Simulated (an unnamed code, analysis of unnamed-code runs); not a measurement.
# Li2ZnCl4 (Fd-3m): H_i (bond centre, by Cl), q = +1, part 3 of 3

One charge state (+1) of a hydrogen interstitial in Li2ZnCl4 (Fd-3m), run in a cell of 56 host atoms with 1 H put in.

unnamed code; plane-wave PAW DFT, PBEsol; relaxation and single points of a defect supercell at fixed charge in a uniform background.

So far. Step 3 (Single point): Under PBEsol at the zone centre alone, the highest filled state is spread over 35 of 57 atoms, and the lowest empty one, 4.19 eV above it, is spread over 34 of 57 atoms.

## Step 4: One more run at this charge

Level of this step: plane-wave PAW DFT, PBEsol; relaxation of a defect supercell at fixed charge, one choice changed; PAW set soft_1 (unnamed code).

The first relaxation is repeated from undisplaced atoms, with a change in its input.

The input, qp1.try0/input.yaml:

```yaml
crystal:
  lattice:
    - [10.23227833, 0.0, 0.0]
    - [0.0, 10.23227833, 0.0]
    - [0.0, 0.0, 10.23227833]
  atoms:
    - { symbol: Li, position: [0.375, 0.375, 0.625] }
    - { symbol: Li, position: [0.375, 0.875, 0.125] }
[... 3 atom lines left out ...]
    - { symbol: Li, position: [0.375, 0.625, 0.375] }
[... 5 atom lines left out ...]
    - { symbol: Li, position: [0.625, 0.625, 0.625] }
[... 9 atom lines left out ...]
    - { symbol: Zn, position: [0.25, 0.75, 0.75] }
[... 3 atom lines left out ...]
    - { symbol: Cl, position: [0.37837204, 0.62162796, 0.62162796] }
[... 7 atom lines left out ...]
    - { symbol: Cl, position: [0.37837204, 0.87837204, 0.87837204] }
[... 6 atom lines left out ...]
    - { symbol: Cl, position: [0.12837204, 0.37162796, 0.62837204] }
[... 2 atom lines left out ...]
    - { symbol: Cl, position: [0.62837204, 0.87162796, 0.62837204] }
[... 1 atom line left out ...]
    - { symbol: Cl, position: [0.12837204, 0.62837204, 0.37162796] }
[... 3 atom lines left out ...]
    - { symbol: Cl, position: [0.12162796, 0.87837204, 0.62162796] }
[... 3 atom lines left out ...]
    - { symbol: Cl, position: [0.12162796, 0.62162796, 0.87837204] }
[... 2 atom lines left out ...]
    - { symbol: H, position: [0.314138, 0.685862, 0.685862] }
  host:
    repeats: [1, 1, 1]
    atoms:
      - { symbol: Li, position: [0.375, 0.375, 0.625] }
      - { symbol: Li, position: [0.375, 0.875, 0.125] }
      # ... 54 more atoms of the perfect host
total_charge: 1
basis:
  ecutwfc: 420
  xc_grid: 2
hamiltonian:
  xc: pbesol
  pseudopotentials: { kind: paw, paw: { folder: soft_1 }, xc_functional: pbe }
kpoints:
  mp_grid: { grid: [1, 1, 1] }
scf:
  occupations: { method: fermi_dirac, width: 0.01 }
  max_iter: 100
output:
  forces: true
  charged_corrections:
    epsilon: 3.24
    static_epsilon: 8.04
    defect_position: [0.314138, 0.685862, 0.685862]
relax:
  f_tol: 0.01
  max_steps: 40
  escape_saddle: false
```

The run is started by

```
dft run input.yaml --threads 4 --pin off --max-ram 7536MiB --backend cpu --events-out ev --progress --plain --runs-dir out
```

Numbers of over 12 decimals in the logs are rounded to 6 here.

The program printed:

```text
[...]
Crystal: 57 atoms, lattice volume = 1071.315 Å³
Basis set: ecut = 420 eV, 20863 PW (Γ), exchange–correlation on 144×144×144 points (8 copies of the dense FFT grid, shifted against one another)
Bands: 241, of which v1, the nominal top of the filled ones, is band 184 counted from 1 (183 counted from 0)
Symmetry: 6 space group operations
[...]
k-points: 1
[...]
SCF iter   1: F=—  HF=-63559.980275 eV  |F-HF|=—  |Δ(HF+E_count)|=         —  Δρ=9.01e-2  dr2=5.60e1  ethr=3.10e-3  ⟨swp⟩=9.0  Hψ=1430  notcnv=0  defer=34
[...]
SCF iter  10: F=-63539.744420 eV  HF=-63539.744420 eV  |F-HF|=1.09e-7  |Δ(HF+E_count)|=   1.02e-6  Δρ=9.23e-6  dr2=5.89e-7  ethr=6.79e-10  ⟨swp⟩=4.0  Hψ=1091  notcnv=0
SCF 1 converged in 10 iterations: F = -63539.744420 eV  dr2 = 5.89e-7
[...]
relax step   1: F+E_penalty+E_count = -63539.74441980 eV  Δ(F+E_penalty+E_count) = +0.000e0 eV  max|allowed force component| = 9.544e0 eV/Å  Δτ_max = 0.0000 Å  (10 SCF iters, dr2 threshold 2.50e-6 eV, accepted)
[...]
relax step   2: F+E_penalty+E_count = -63542.36928316 eV  Δ(F+E_penalty+E_count) = -2.625e0 eV  max|allowed force component| = 5.169e0 eV/Å  Δτ_max = 0.1944 Å  (6 SCF iters, dr2 threshold 1.00e-4 eV, accepted)
[...]
relax step   5: F+E_penalty+E_count = -63544.79422747 eV  Δ(F+E_penalty+E_count) = -3.156e-1 eV  max|allowed force component| = 5.667e-1 eV/Å  Δτ_max = 0.1948 Å  (6 SCF iters, dr2 threshold 1.00e-4 eV, accepted)
[...]
relax step  10: F+E_penalty+E_count = -63545.17325112 eV  Δ(F+E_penalty+E_count) = -9.929e-3 eV  max|allowed force component| = 4.130e-2 eV/Å  Δτ_max = 0.0916 Å  (8 SCF iters, dr2 threshold 4.61e-7 eV, accepted)
[...]
relax step  13: F+E_penalty+E_count = -63545.17778944 eV  Δ(F+E_penalty+E_count) = -5.141e-4 eV  max|allowed force component| = 7.540e-3 eV/Å  Δτ_max = 0.0132 Å  (6 SCF iters, accepted)
NSCF: frozen V_eff on 1 k-points
[...]
SCF converged after 6 iterations
Free energy (F): -63545.177789 eV
[...]
Internal energy: -63545.177789 eV  (E = F + TS)
E sigma→0 (E₀):  -63545.177789 eV
Fermi energy:    4.242926 eV
[...]
--- Forces (eV/Å), atoms counted from 1 ---
  atom   1  Li     0.00133341    -0.00143492    -0.00133341
  atom   2  Li     0.00187237     0.00147514    -0.00116497
  [... 3 atoms left out ...]
  atom   6  Li     0.00133341    -0.00133341    -0.00143492
  [... 5 atoms left out ...]
  atom  12  Li     0.00143492    -0.00133341    -0.00133341
  [... 9 atoms left out ...]
  atom  22  Zn     0.00199052    -0.00199052    -0.00199052
  [... 3 atoms left out ...]
  atom  26  Cl    -0.00214017     0.00214017     0.00214017
  [... 7 atoms left out ...]
  atom  34  Cl    -0.00754131    -0.00035027    -0.00035027
  [... 11 atoms left out ...]
  atom  46  Cl     0.00090966     0.00227653     0.00045400
  [... 3 atoms left out ...]
  atom  50  Cl     0.00035027    -0.00035027     0.00754131
  [... 3 atoms left out ...]
  atom  54  Cl     0.00035027     0.00754131    -0.00035027
[...]
atom  57  H      0.00120014    -0.00120014    -0.00120014
  max |Σ_I F_I| component: 8.56e-5 eV/Å
--- Charged-cell corrections in eV (Makov–Payne, q = +1.000 e, ε = 8.040) ---
[...]
E_corr1          = +0.248312  (monopole, q²α_M/2εL)
[...]
--- Band table (eV) ---
[...]
--- Relaxed structure (13 steps of the walk, 12 accepted, 0 SCFs on fresh bases) ---
  F+E_penalty+E_count = -63545.17778944 eV   max|allowed force component| = 7.540e-3 eV/Å
  atoms:
    - { symbol: Li, position: [0.378272, 0.352683, 0.621728] }
    - { symbol: Li, position: [0.384985, 0.876379, 0.125209] }
[...]
- { symbol: Li, position: [0.378272, 0.621728, 0.352683] }
[...]
- { symbol: Li, position: [0.647317, 0.621728, 0.621728] }
[...]
- { symbol: Zn, position: [0.158102, 0.841898, 0.841898] }
[...]
- { symbol: Cl, position: [0.388664, 0.611336, 0.611336] }
[...]
- { symbol: Cl, position: [0.374142, 0.878621, 0.878621] }
    [... 11 atoms left out ...]
    - { symbol: Cl, position: [0.132029, 0.628089, 0.369487] }
    [... 3 atoms left out ...]
    - { symbol: Cl, position: [0.121379, 0.878621, 0.625858] }
    [... 3 atoms left out ...]
    - { symbol: Cl, position: [0.121379, 0.625858, 0.878621] }
    [... 2 atoms left out ...]
    - { symbol: H, position: [0.315041, 0.684959, 0.684959] }
```

Run time: 2.2 min. Hardware: 4 threads of Arm Neoverse N1, shared host; peak memory 1.1 GiB; 8 min of CPU time.

The change under test: symmetric start. Keys that steer the run, such as step limits, occupations and the start, can differ too, as the input shows.

Step by step:

| step | energy less that of the first step (eV) | largest force component (eV/Å) |
| --- | --- | --- |
| 1 | 0.0000 | 9.5444 |
| 2 | -2.6249 | 5.1686 |
| 3 | -4.1069 | 2.2749 |
| 4 | -4.7342 | 1.0617 |
| 5 | -5.0498 | 0.5667 |
| 6 | -5.2214 | 0.3232 |
| 7 | -5.3197 | 0.1724 |
| 8 | -5.3813 | 0.1511 |
| 9 | -5.4189 | 0.0570 |
| 10 | -5.4288 | 0.0413 |
| 11 | -5.4199 | 0.1067 |
| 12 | -5.4329 | 0.0176 |
| 13 | -5.4334 | 0.0075 |

Relaxation step 11 was tried and not accepted.

Forces are held to the 6 operations that the run works with; a distortion that breaks them can't arise in this run.

The atoms that moved most (Å):

| atom | dx | dy | dz | length |
| --- | --- | --- | --- | --- |
| Zn22 | -0.940 | 0.940 | 0.940 | 1.629 |
| Zn17 | -0.139 | 0.139 | 0.139 | 0.240 |
| Li12 | 0.228 | -0.033 | -0.033 | 0.233 |
| Li1 | 0.033 | -0.228 | -0.033 | 0.233 |
| Li6 | 0.033 | -0.033 | -0.228 | 0.233 |
| Cl26 | 0.105 | -0.105 | -0.105 | 0.182 |
| Cl39 | -0.089 | 0.089 | 0.089 | 0.155 |
| Cl42 | -0.004 | 0.004 | -0.147 | 0.147 |

With the change (symmetric start) the relaxation ends 0.168 eV above the first.

From the caveats of place-levels on the PBEsol run of this state at the zone centre alone, each cut to its opening words:

- charge +1: it parts from the run at its places by a charge that spreads by about 3.9 Å along one vector (1.8 Å or more is wide), by its potential at epsilon 3.24, taken [...]
- charge +1: its only k-point is the zone centre, where a defect's energies can be off by tenths of an eV or more
- charge +1: its alignment with the host at atomic sites is doubtful: the mean over the far sites moves by -0.0717 eV from their farther parts to their nearer, more than [...]
- charge +1: the far atoms show a dipole or second moment of the defect's charge, for which the correction takes or leaves out 0.075 eV: further moments aren't read, and [...]

The relaxation ends 95 meV an atom lower, with a largest force component of 0.0075 eV/Å.

## Step 5: What came out

| Property | Result |
| --- | --- |
| charge | +1 |
| total moment | none, the run has no spin polarisation |
| energy gained in the first finished relaxation of this state as set up | 5.60 eV, from the start as set up |
| largest displacement from the places given at the start | 1.49 Å |
| neighbours of H57 | Cl 1.35, Cl 2.02, Zn 2.84, Li 3.02, Cl 3.10, Cl 3.10 Å |
| highest filled state at the first k-point | spread over 35 of 57 atoms |
| lowest empty state at the first k-point | 4.19 eV above it, spread over 34 of 57 atoms |

In words: At charge +1 the cell relaxes by 5.60 eV from its start (a figure that depends in part on that start) in its first finished relaxation; after the last one (PBEsol) atoms stand up to 1.49 Å from the places given at the start; at the first k-point the highest filled state is spread over 35 of 57 atoms and the lowest empty one lies 4.19 eV above it. place-levels (PBEsol) holds charge +1 at 0 μB, and puts (+1/0) at 3.19 eV above the valence top, with a gap of 4.19 eV. The energy fell by 5.602 eV from the randomly displaced start; against the sites as typed, Zn22 ends farthest off, by 1.49 Å, once the mean shift is taken out. H57 ends 0.88 Å from where it was put, so the defect's name tells the start alone. Against a neutral run at the same places, place-levels reads the difference in charge as wide (3.87 Å where it is widest against the cell, wide from 1.77 Å); the carrier so read can be that of either run. With the change (symmetric start) the relaxation ends 0.168 eV above the first. What this leaves open: sampling at the zone centre alone can move energies of charged and open-shell states by tenths of an eV or more in cells of this size; PBEsol makes the gap too small and tends to spread out bound carriers.

[Logs are printed without paths, hosts, clocks, repeated set-up lines and the standing remarks that a program may print on its own settings, such as how far it seeks lower states.]

[Hosts, paths, dates, database ids (printed as entryN), source tags and the programs' standing remarks are cut or masked in the printed files.]

[A defect's name tells the site on which it was built; relaxed atoms can leave that site.]

[For some hosts the program warned that the k-mesh of the response run may be too coarse for force constants and the static dielectric constant; such warnings are not shown here.]
